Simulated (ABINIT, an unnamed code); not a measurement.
# BN (P6_3/mmc): Bethe-Salpeter spectra with ABINIT, part 3 of 3

Wanted: excitons and ε₂ of BN (P6_3/mmc).

ABINIT 10.8.3.22 (patched build) and the unnamed code; PBE and many-body steps on it, plane waves. Known limits of the many-body steps: not at the basis limit; coarse k mesh; bindings not settled in the k mesh.

So far. Step 13 (Empty states on the mesh, 6×6×4 mesh, 24 bands): On this mesh the gap is 4.322 eV.

The database entry behind the starting cell differs from later determinations by our own check (about 0.3 % short, minor phase), so it need not match the best structure at ambient conditions.

**15. First band above the last**

Level of this step: Bethe-Salpeter equation on PBE with a scissors shift, plane waves, norm-conserving pseudopotentials (ABINIT).

The input, run.abi:

```
acell 3*1.0 Angstrom
rprim 
  2.498240000029 -0.000000000007 0.000000000000
  -1.249120000009 2.163539304779 0.000000000000
  0.000000000000 0.000000000000 6.635700000000
ntypat 2
znucl 5 7
natom 4
typat 1 1 2 2
xred 
  0.333333333333 0.666666666667 0.250000000000
  0.666666666667 0.333333333333 0.750000000000
  0.333333333333 0.666666666667 0.750000000000
  0.666666666667 0.333333333333 0.250000000000
pp_dirpath "pseudos"
pseudos "B.upf, N.upf"
ecut 36
ngkpt 3 3 2
nshiftk 1
shiftk 0 0 0
kptopt 1
chksymbreak 0
istwfk *1
occopt 1
irdwfk 1
optdriver 99
bs_calctype 1
mbpt_sciss 1.286 eV
bs_loband 11
nband 10
bs_exchange_term 1
bs_coulomb_term 11
bs_coupling 0
bs_algorithm 1
bs_freq_mesh 0 9 0.05 eV
zcut 0.15 eV
ecuteps 3.6
ecutwfn 18
inclvkb 2
irdscr 1
indata_prefix "in"
outdata_prefix "out"
tmpdata_prefix "tmp"
```

Started as:

```console
abinit run.abi > log
```

Numbers of over 12 decimals in the logs are rounded to 6 here.

Log:

```text
.Version 10.8.3.22 of ABINIT. v10.8.2 released Aug 2026.

 Symmetries : space group P6_3/m m c (#194); Bravais hP (primitive hexag.)
================================================================================
 Values of the parameters that define the memory need of the present run
     intxc =       0    ionmov =       0      iscf =       7    lmnmax =       4
     lnmax =       4     mgfft =      48  mpssoang =       2    mqgrid =    3001
     natom =       4  nloc_mem =       1    nspden =       1   nspinor =       1
    nsppol =       1      nsym =      24    n1xccc =    2501    ntypat =       2
    occopt =       1   xclevel =       2
-    mband =          10        mffmem =           1         mkmem =           6
       mpw =         924          nfft =       15552          nkpt =           6
================================================================================
  Rough estimation (10% accuracy) of disk space for files :
================================================================================

--------------------------------------------------------------------------------
------------- Echo of variables that govern the present computation ------------
--------------------------------------------------------------------------------
 -outvars: echo values of preprocessed input variables --------
            acell      1.8897261259E+00  1.8897261259E+00  1.8897261259E+00 Bohr

     bs_algorithm           1
     bs_freq_mesh      0.00000000E+00  3.30743900E-01  1.83746611E-03 Hartree
        bs_loband          11
      chksymbreak           0
             ecut      1.80000000E+01 Hartree
          ecuteps      3.60000000E+00 Hartree
          ecutwfn      1.80000000E+01 Hartree
-          fftalg         112
           irdscr           1
[...]
6)     3.33333333E-01  3.33333333E-01  5.00000000E-01       0.11111

 Together with 24 symmetry operations and time-reversal symmetry
 yields    18 points in the full Brillouin Zone.

 vcoul_init : cutoff-mode = AUXILIARY_FUNCTION
 q-points for optical limit:   1
     1)      0.000010    0.000020    0.000030
 setmesh: FFT mesh size selected  =    12x   12x   36
          total number of points  =         5184

 ==== Fundamental parameters for the solution of the Bethe-Salpeter equation: ====
 Algorithm: Direct diagonalization.
 Dimension of the v, W matrices,  npweps  = 71
 Cutoff for the wavefunctions,    npwwfn  = 881
 Number of k-points in the IBZ,   nkibz   = 6
 Highest empty band included,     nband   = 10
 === Spin UP ===
 Number of resonant transitions          0
 Lowest occupied state                   11
 Highest occupied state                  8
 Lowest unoccupied state                 9
 Highest unoccupied state                10
 Minimum frequency [eV]           Emin    =   0.00
 Maximum frequency [eV]           Emax    =   9.00
 Frequency step [eV]              dE      =   0.05
 Lorentzian broadening [eV]       eta     =   0.15
 RPA L0 with KS energies and KS wavefunctions
 Scissors operator energy [eV] =          1.29
 Local fields effects (v term) included
 Excitonic effects (W term) included
 Full W_GG' included
 W is read from an external SCR file
 Resonant-only calculation (Hermitian case)

 Calculating epsilon_Macro(q-->0,w), along the following directions:
 q = (  0.650704  0.000000  0.000000) [r.l.u.]
 q = (  0.000000  0.650704  0.000000) [r.l.u.]
 q = (  0.000000  0.000000  1.995748) [r.l.u.]
 q = (  0.751369 -0.375684  0.000000) [r.l.u.]
 q = ( -0.000000  0.650704  0.000000) [r.l.u.]
 q = (  0.000000  0.000000  1.995748) [r.l.u.]
 Number of electrons calculated from density =   15.9896; Expected =   16.0000
 average of density, n =  0.066062
 r_s =    1.5346
 omega_plasma =   24.7932 [eV]

. Writing resonant excitonic Hamiltonian on file out_BSR; file size=   0.00 [Gb].

--- !ERROR
message: |
    Wrong number of transitions: my_hsize= 0

--- from the log ---
Wrong number of transitions: my_hsize= 0
```

The run stopped with an error.

The program's words: Wrong number of transitions: my_hsize= 0

The fault put into this input: a window without a filled band.

**16. The runs together**

```csv
run,mesh,transitions,broadening (eV),direct gap (eV),lowest state (eV),binding (eV),mesh cell's term (eV),tallest peak (eV),height
excitons,3×3×2,270,0.15,5.973,4.291,1.682,0.992,4.30,25.0
triplet (no exchange term),3×3×2,144,0.15,5.973,4.205,1.768,0.992,-,-
beyond Tamm-Dancoff,3×3×2,144,0.15,5.973,4.290,1.683,0.992,4.30,24.8
RPA with local fields (no direct term),3×3×2,270,0.15,5.973,-,-,-,6.30,15.2
model screening,3×3×2,270,0.15,5.973,-,-,1.252,4.70,24.2
"denser, shifted k mesh (6×6×2)",6×6×2,1296,0.15,6.009,-,-,0.789,5.20,13.4
"denser, shifted k mesh (6×6×4)",6×6×4,2592,0.15,6.005,-,-,0.626,5.20,13.9
```

**17. Results**

| Property | Result |
| --- | --- |
| excitons | lowest state 4.291 eV (not settled in the k mesh) |
| triplet (no exchange term) | lowest state 4.205 eV (not settled in the k mesh) |
| beyond Tamm-Dancoff | lowest state 4.290 eV (not settled in the k mesh) |
| RPA with local fields (no direct term) | tallest peak 6.3 eV |
| model screening | tallest peak 4.7 eV |
| denser, shifted k mesh (6×6×2) | tallest peak 5.2 eV |
| denser, shifted k mesh (6×6×4) | tallest peak 5.2 eV |

On the 3×3×2 mesh the lowest exciton lies at 4.291 eV, 1.682 eV below the direct gap; one cell of the mesh carries a screened Coulomb term of 0.99 eV by a cubic estimate, rough for this lattice, so this binding is not shown settled. The rigid shift leaves the direct gap −0.36 eV from the G0W0 value, so all exciton energies with it are off by about as much; bindings are little touched. Triplet (no exchange term), against «excitons (3×3×2)»: the lowest state moves by −0.087 eV (keys changed: bs_loband, nband, bs_exchange_term and bs_freq_mesh). Triplets are dark. Beyond Tamm-Dancoff, against «excitons (3×3×2)»: the lowest state stays within 0.01 eV (keys changed: bs_loband, nband, bs_coupling and bs_freq_mesh). RPA with local fields (no direct term), against «excitons (3×3×2)»: the tallest peak goes from 4.30 eV to 6.30 eV (keys changed: bs_coulomb_term, bs_algorithm, bs_haydock_niter and bs_haydock_tol). Model screening, against «excitons (3×3×2)»: the tallest peak goes from 4.30 eV to 4.70 eV (keys changed: bs_coulomb_term, bs_algorithm, irdscr, mdf_epsinf, irdden, bs_haydock_niter and bs_haydock_tol). Denser, shifted k mesh (6×6×2), against «model screening (3×3×2)»: the tallest peak goes from 4.70 eV to 5.20 eV (keys changed: ngkpt, shiftk, kptopt, bs_loband, ecuteps and the band window). Denser, shifted k mesh (6×6×4), against «denser, shifted k mesh (6×6×2)»: the tallest peak stays (keys changed: ngkpt). For «beyond Tamm-Dancoff» the program prints the energy to 0.01 eV alone, so further digits and smaller shifts mean nothing. A rigid shift treats all transitions alike. In the G0W0 table the openings from the upper filled bands to the empty bands at the same k run from +0.87 to +2.38 eV (median +1.65), where the shift is +1.29 eV, so peaks stand off by such differences. Lines within a few meV of each other can be one level split by numerical noise, or distinct levels. Screening is static and electronic alone, and only transitions inside the band window count. The 3×3×2 mesh is coarse for this cell, which bears on the long-range parts of exchange and screening.

[Paths, hosts, dates, memory and timing lines, banners, echoed tables and standing remarks are left out of the program output.]

[Logs are printed without paths, hosts, clocks, repeated set-up lines and the standing remarks that a program may print on its own settings, such as how far it seeks lower states.]

[Runs of the session that timed out or met a known fault of the program may be left out.]

[Hosts, paths, dates, database ids (printed as entryN), source tags and the programs' standing remarks are cut or masked in the printed files.]

[G0W0 gaps are taken among the corrected bands and points alone; a level outside them can change the order at an edge.]

[Where the unnamed code stands beside ABINIT at settings called matched, ABINIT's density can come from a denser mesh and the files from another edition; pairs whose starting gaps differed by over 0.03 eV were left out, so agreement reads better than it is.]
